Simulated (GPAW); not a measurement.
# A GW run on CdTe (P6_3mc) in GPAW, with inputs changed

A base run on CdTe (P6_3mc), then changed inputs.

Method: LDA and many-body steps on it, plane waves, in GPAW 26.7.0.

## Step 1: Starting point

The structure is hexagonal, space group P6_3mc (No. 186). Conventional cell: a = 4.633 Å, b = 4.633 Å, c = 7.602 Å, α = 90.00°, β = 90.00°, γ = 120.00°. Nearest to Cd lie 4 Te at 2.84 to 2.85 Å. Nearest to Te lie 4 Cd at 2.84 to 2.85 Å. Farther neighbours and most contacts between anions are not listed.

Coordinates:

```
Cd Te
1.0
     4.63327    0.00000    0.00000
    -2.31663    4.01253    0.00000
     0.00000    0.00000    7.60243
Cd Te
2 2
Direct
  0.33333 0.66667 0.00036
  0.66667 0.33333 0.50036
  0.33333 0.66667 0.37464
  0.66667 0.33333 0.87464
```

The cell and positions are those that the Materials Project relaxed with its own functionals (PBE, PBE+U or r2SCAN), kept fixed. This is not the form that CdTe usually takes at ambient conditions. Spin-orbit coupling is left out unless a step names it.

## Step 2: Base

This step: GPAW 26.7.0; G0W0 on LDA, plane waves, PAW.

Now the one-shot GW correction: screening in the RPA, then the self-energy of the levels asked for.

Contents of run.py:

```python
import json
import numpy as np
from gpaw.mpi import world
from gpaw.response.g0w0 import G0W0

gw = G0W0('full.gpw',
    filename='gw',
    kpts=[0],
    bands=(16, 20),
    ecut=60,
    nbands=149,
    integrate_gamma='WS',
    ppa=True)
gw.calculate()
res = {mode: {k: v for k, v in r.items() if k != 'sigma_eskwn'}
       for mode, r in gw.all_results.items()}

if world.rank == 0:
    with open('result.json', 'w') as f:
        json.dump(res, f, default=lambda x: x.tolist())
```

Run with:

```sh
> mpirun -n 4 gpaw python run.py
```

Numbers of over 12 decimals in the logs are rounded to 6 here.

The log of the run:

```text
Using integrator: PointIntegrator
FrequencyGridDescriptor(from 0.000+0.000j to 0.000+27.211j eV, 2 points)
Nonperiodic BCs:  [False False False]
Using integrator: PointIntegrator
FrequencyGridDescriptor(from 0.000+0.000j to 0.000+27.211j eV, 2 points)
Nonperiodic BCs:  [False False False]
  ___  _ _ _
 |   || | | |
 | | || | | |
 |__ ||_____|
 |___|

BZ k-points: Symmetries present (total): 6

  [... matrices ...]
18 k-points: 3 x 3 x 2 Monkhorst-Pack grid + [0.000000,0.000000,1/4]
6 k-points in the irreducible part of the Brillouin zone
       k-points in crystal coordinates                weights
   0:     0.00000000    0.00000000    0.00000000          1/18
   1:     0.00000000    0.00000000    0.50000000          1/18
   2:     0.33333333    0.00000000    0.00000000          6/18
   3:     0.33333333    0.00000000    0.50000000          6/18
   4:     0.33333333    0.33333333    0.00000000          2/18
   5:     0.33333333    0.33333333    0.50000000          2/18

Distributing spins, k-points and bands (1 x 1 x 4) over 4 processes
Number of blocks: 1

Quasi particle states:
k-points (IBZ indices): [0]
Band range: (16, 20)
  [... matrices ...]
Computational parameters:
Plane wave cut-off: 60 eV
Number of bands: 149
Coulomb cutoff: None
Broadening: 0.1 eV

fxc modes: GW
Kernel: RPA
Using Godby-Needs plasmon-pole approximation:
  Fitting energy: i*E0, E0 = 1.000 Hartree
Summing all q:

Calculating screened Coulomb potential
No Coulomb truncation
FrequencyGridDescriptor(from 0.000+0.000j to 0.000+27.211j eV, 2 points)
Removing empty qpoint cache files...

Calculating chi0 body with:
    Ground state adapter containing:
    Number of spins: 1
    Number of kpoints: 18
    Number of irreducible kpoints: 6
    Number of completely occupied states: 18
    Number of partially occupied states: 18
    Occupied states memory: 6.328125 M / cpu

    Linear response parametrization:
    q_c: [0.0, 0.0, 0.0]
    Number of frequency points: 2
    Planewave cutoff: 60.0
    Number of bands: 149
    Number of planewaves: 135
    Broadening (eta): 1e-06
    comm.size: 4
    kncomm.size: 4
    blockcomm.size: 1

    Memory estimate of potentially large arrays:
        chi0_wGG: 0.556183 M / cpu
Integrating chi0 body.

Symmetries of q_c:
    Direct symmetries (Uq -> q): 6
    Indirect symmetries (TUq -> q): 6
In total 12 allowed symmetries.

  [... matrices ...]
6 groups of equivalent kpoints. 66.666667% reduction.

Integral kind: response function
Integrating chi0 head and wings.

Symmetries of q_c:
    Direct symmetries (Uq -> q): 6
    Indirect symmetries (TUq -> q): 6
In total 12 allowed symmetries.

  [... matrices ...]
6 groups of equivalent kpoints. 66.666667% reduction.

Integral kind: response function wings

Calculating chi0 body with:
    Ground state adapter containing:
    Number of spins: 1
    Number of kpoints: 18
    Number of irreducible kpoints: 6
    Number of completely occupied states: 18
    Number of partially occupied states: 18
    Occupied states memory: 6.328125 M / cpu

[... the further q-points ...]

Results:
f:      Occupation numbers
eps:     KS-eigenvalues [eV]
vxc:     KS vxc [eV]
exx:     Exact exchange [eV]
sigma:   Self-energies [eV]
dsigma:  Self-energy derivatives
Z:       Renormalization factors
qp:      QP-energies [eV]

k-point 0 (0): (0.000, 0.000, 0.000)                GW
band       f     eps     vxc     exx   sigma  dsigma       Z      qp
                                                                   GW
  16   1.000   3.055 -16.051 -17.801   1.821  -0.274   0.785   3.110
  17   1.000   3.055 -16.051 -17.801   1.821  -0.274   0.785   3.110
  18   0.000   3.489 -13.846  -9.547  -3.137  -0.253   0.798   4.417
  19   0.000   4.496 -12.556  -8.162  -3.432  -0.256   0.796   5.262
```

Wall time 23 s (4 MPI ranks of Intel Xeon Platinum 8488C (Sapphire Rapids), shared host); peak memory 1.5 GiB; 89 s of CPU time.

This step gave:

- G0W0 gap on the points computed: 1.306 eV
- least direct G0W0 gap on the computed points: 1.306 eV
- Z at the valence top: 0.7849
- Z at the conduction bottom: 0.7982
- starting gap on the mesh: 0.4341 eV
- k of the valence top: 0, 0, 0
- k of the conduction bottom: 0, 0, 0

The gap on the mesh goes from 0.43 eV to 1.31 eV, a correction of +0.87 eV.

## Step 3: Fit frequency of the plasmon pole

run.py: that of step 2 with these lines changed.

```diff
@@ -9,6 +9,7 @@
     bands=(16, 20),
-    ecut=60,
-    nbands=149,
+    ecut=80,
+    nbands=229,
     integrate_gamma='WS',
-    ppa=True)
+    ppa=True,
+    E0=15.0)
 gw.calculate()
```

Run with:

```sh
> mpirun -n 4 gpaw python run.py
```

The log of the run:

```text
Using integrator: PointIntegrator
FrequencyGridDescriptor(from 0.000+0.000j to 0.000+15.000j eV, 2 points)
Nonperiodic BCs:  [False False False]
Using integrator: PointIntegrator
FrequencyGridDescriptor(from 0.000+0.000j to 0.000+15.000j eV, 2 points)
Nonperiodic BCs:  [False False False]
  ___  _ _ _
 |   || | | |
 | | || | | |
 |__ ||_____|
 |___|

BZ k-points: Symmetries present (total): 6

  [... matrices ...]
18 k-points: 3 x 3 x 2 Monkhorst-Pack grid + [0.000000,0.000000,1/4]
6 k-points in the irreducible part of the Brillouin zone
       k-points in crystal coordinates                weights
   0:     0.00000000    0.00000000    0.00000000          1/18
   1:     0.00000000    0.00000000    0.50000000          1/18
   2:     0.33333333    0.00000000    0.00000000          6/18
   3:     0.33333333    0.00000000    0.50000000          6/18
   4:     0.33333333    0.33333333    0.00000000          2/18
   5:     0.33333333    0.33333333    0.50000000          2/18

Distributing spins, k-points and bands (1 x 1 x 4) over 4 processes
Number of blocks: 1

Quasi particle states:
k-points (IBZ indices): [0]
Band range: (16, 20)
  [... matrices ...]
Computational parameters:
Plane wave cut-off: 80 eV
Number of bands: 229
Coulomb cutoff: None
Broadening: 0.1 eV

fxc modes: GW
Kernel: RPA
Using Godby-Needs plasmon-pole approximation:
  Fitting energy: i*E0, E0 = 0.551 Hartree
Summing all q:

Calculating screened Coulomb potential
No Coulomb truncation
FrequencyGridDescriptor(from 0.000+0.000j to 0.000+15.000j eV, 2 points)
Removing empty qpoint cache files...

Calculating chi0 body with:
    Ground state adapter containing:
    Number of spins: 1
    Number of kpoints: 18
    Number of irreducible kpoints: 6
    Number of completely occupied states: 18
    Number of partially occupied states: 18
    Occupied states memory: 6.328125 M / cpu

    Linear response parametrization:
    q_c: [0.0, 0.0, 0.0]
    Number of frequency points: 2
    Planewave cutoff: 80.0
    Number of bands: 229
    Number of planewaves: 245
    Broadening (eta): 1e-06
    comm.size: 4
    kncomm.size: 4
    blockcomm.size: 1

    Memory estimate of potentially large arrays:
        chi0_wGG: 1.831818 M / cpu
Integrating chi0 body.

Symmetries of q_c:
    Direct symmetries (Uq -> q): 6
    Indirect symmetries (TUq -> q): 6
In total 12 allowed symmetries.

  [... matrices ...]
6 groups of equivalent kpoints. 66.666667% reduction.

Integral kind: response function
Integrating chi0 head and wings.

Symmetries of q_c:
    Direct symmetries (Uq -> q): 6
    Indirect symmetries (TUq -> q): 6
In total 12 allowed symmetries.

  [... matrices ...]
6 groups of equivalent kpoints. 66.666667% reduction.

Integral kind: response function wings

Calculating chi0 body with:
    Ground state adapter containing:
    Number of spins: 1
    Number of kpoints: 18
    Number of irreducible kpoints: 6
    Number of completely occupied states: 18
    Number of partially occupied states: 18
    Occupied states memory: 6.328125 M / cpu

[... the further q-points ...]

Results:
f:      Occupation numbers
eps:     KS-eigenvalues [eV]
vxc:     KS vxc [eV]
exx:     Exact exchange [eV]
sigma:   Self-energies [eV]
dsigma:  Self-energy derivatives
Z:       Renormalization factors
qp:      QP-energies [eV]

k-point 0 (0): (0.000, 0.000, 0.000)                GW
band       f     eps     vxc     exx   sigma  dsigma       Z      qp
                                                                   GW
  16   1.000   3.055 -16.051 -17.801   1.700  -0.298   0.770   3.016
  17   1.000   3.055 -16.051 -17.801   1.700  -0.298   0.770   3.016
  18   0.000   3.489 -13.846  -9.547  -3.244  -0.274   0.785   4.317
  19   0.000   4.496 -12.556  -8.162  -3.524  -0.277   0.783   5.178
```

Wall time 36 s (4 MPI ranks); peak memory 1.9 GiB.

Numbers from this step:

```
G0W0 gap on the points computed              : 1.301 eV
least direct G0W0 gap on the computed points : 1.301 eV
Z at the valence top                         : 0.7704
Z at the conduction bottom                   : 0.7850
starting gap on the mesh                     : 0.4341 eV
k of the valence top                         : 0, 0, 0
k of the conduction bottom                   : 0, 0, 0
```

Against G0W0 in GPAW (3×3×2 mesh, 149 bands, screening to 60 eV, Godby-Needs plasmon pole), the gap moves by −0.005 eV.

## Step 4: No empty band in the sums

run.py: that of step 3 with these lines changed.

```diff
@@ -10,6 +10,5 @@
     ecut=80,
-    nbands=229,
+    nbands=18,
     integrate_gamma='WS',
-    ppa=True,
-    E0=15.0)
+    ppa=True)
 gw.calculate()
```

Run with:

```sh
> mpirun -n 4 gpaw python run.py
```

The log of the run:

```text
Using integrator: PointIntegrator
FrequencyGridDescriptor(from 0.000+0.000j to 0.000+27.211j eV, 2 points)
Nonperiodic BCs:  [False False False]
Using integrator: PointIntegrator
FrequencyGridDescriptor(from 0.000+0.000j to 0.000+27.211j eV, 2 points)
Nonperiodic BCs:  [False False False]
  ___  _ _ _
 |   || | | |
 | | || | | |
 |__ ||_____|
 |___|

BZ k-points: Symmetries present (total): 6

  [... matrices ...]
18 k-points: 3 x 3 x 2 Monkhorst-Pack grid + [0.000000,0.000000,1/4]
6 k-points in the irreducible part of the Brillouin zone
       k-points in crystal coordinates                weights
   0:     0.00000000    0.00000000    0.00000000          1/18
   1:     0.00000000    0.00000000    0.50000000          1/18
   2:     0.33333333    0.00000000    0.00000000          6/18
   3:     0.33333333    0.00000000    0.50000000          6/18
   4:     0.33333333    0.33333333    0.00000000          2/18
   5:     0.33333333    0.33333333    0.50000000          2/18

Distributing spins, k-points and bands (1 x 1 x 4) over 4 processes
Number of blocks: 1

Quasi particle states:
k-points (IBZ indices): [0]
Band range: (16, 20)
  [... matrices ...]
Computational parameters:
Plane wave cut-off: 80 eV
Number of bands: 18
Coulomb cutoff: None
Broadening: 0.1 eV

fxc modes: GW
Kernel: RPA
Using Godby-Needs plasmon-pole approximation:
  Fitting energy: i*E0, E0 = 1.000 Hartree
Summing all q:

Calculating screened Coulomb potential
No Coulomb truncation
FrequencyGridDescriptor(from 0.000+0.000j to 0.000+27.211j eV, 2 points)
Removing empty qpoint cache files...

Calculating chi0 body with:
    Ground state adapter containing:
    Number of spins: 1
    Number of kpoints: 18
    Number of irreducible kpoints: 6
    Number of completely occupied states: 18
    Number of partially occupied states: 18
    Occupied states memory: 6.328125 M / cpu

    Linear response parametrization:
    q_c: [0.0, 0.0, 0.0]
    Number of frequency points: 2
    Planewave cutoff: 80.0
    Number of bands: 18
    Number of planewaves: 245
    Broadening (eta): 1e-06
    comm.size: 4
    kncomm.size: 4
    blockcomm.size: 1

    Memory estimate of potentially large arrays:
        chi0_wGG: 1.831818 M / cpu
Integrating chi0 body.

Symmetries of q_c:
    Direct symmetries (Uq -> q): 6
    Indirect symmetries (TUq -> q): 6
In total 12 allowed symmetries.

  [... matrices ...]
6 groups of equivalent kpoints. 66.666667% reduction.

Integral kind: response function
Integrating chi0 head and wings.

Symmetries of q_c:
    Direct symmetries (Uq -> q): 6
    Indirect symmetries (TUq -> q): 6
In total 12 allowed symmetries.

  [... matrices ...]
6 groups of equivalent kpoints. 66.666667% reduction.

Integral kind: response function wings

Calculating chi0 body with:
    Ground state adapter containing:
    Number of spins: 1
    Number of kpoints: 18
    Number of irreducible kpoints: 6
    Number of completely occupied states: 18
    Number of partially occupied states: 18
    Occupied states memory: 6.328125 M / cpu

[... the further q-points ...]

Results:
f:      Occupation numbers
eps:     KS-eigenvalues [eV]
vxc:     KS vxc [eV]
exx:     Exact exchange [eV]
sigma:   Self-energies [eV]
dsigma:  Self-energy derivatives
Z:       Renormalization factors
qp:      QP-energies [eV]

k-point 0 (0): (0.000, 0.000, 0.000)                GW
band       f     eps     vxc     exx   sigma  dsigma       Z      qp
                                                                   GW
  16   1.000   3.055 -16.051 -17.801     nan     nan     nan     nan
  17   1.000   3.055 -16.051 -17.801     nan     nan     nan     nan
  18   0.000   3.489 -13.846  -9.547     nan     nan     nan     nan
  19   0.000   4.496 -12.556  -8.162     nan     nan     nan     nan
```

It took 10 s on 4 MPI ranks; peak memory 1.2 GiB; 40 s of CPU time.

The run ended normally, though the input holds a fault or crude settings.

The fault put into this input: no empty band in the sums.

## Step 5: The runs together

Times are wall times on 4 MPI ranks of Intel Xeon Platinum 8488C (Sapphire Rapids), shared host, good to a factor of about two.

```
                              run   mesh  bands  screening cutoff (eV)  DFT gap (eV)  gap on the mesh (eV)  direct (eV)  time
                             base  3×3×2    149                     60         0.434                 1.306        1.306  23 s
fit frequency of the plasmon pole  3×3×2    229                     80         0.434                 1.301        1.301  36 s
```

## Step 6: Summary of results

```
base                              : 1.306 eV
fit frequency of the plasmon pole : 1.301 eV
known limits                      : not at the basis limit; no spin-orbit coupling; coarse k mesh
```

What this shows: Fit frequency of the plasmon pole: −0.005 eV against base (keys changed: ecut_chi, nbands and E0; the shift is their joint effect). Bands and cutoff are finite, so the gap is not at the basis limit. The miss can reach some tenths of an eV and take either sign; the mesh is an error of its own. These stock PAW sets were not made for GW; the filled d or f shell of Te lies in the frozen core, which bears on start and correction. In the G0W0 runs levels were corrected at 1 k point alone, so a gap called «on the mesh» is the least over those, and an edge elsewhere would be missed. The 3×3×2 mesh is coarse for this cell, which bears on the long-range parts of exchange and screening. The many-body steps are scalar-relativistic: spin-orbit coupling is not in them.

[Paths, hosts, dates, memory and timing lines, banners, echoed tables and standing remarks are left out of the program output.]

[Logs are printed without paths, hosts, clocks, repeated set-up lines and the standing remarks that a program may print on its own settings, such as how far it seeks lower states.]

[Runs of the session that timed out or met a known fault of the program may be left out.]

[Hosts, paths, dates, database ids (printed as entryN), source tags and the programs' standing remarks are cut or masked in the printed files.]
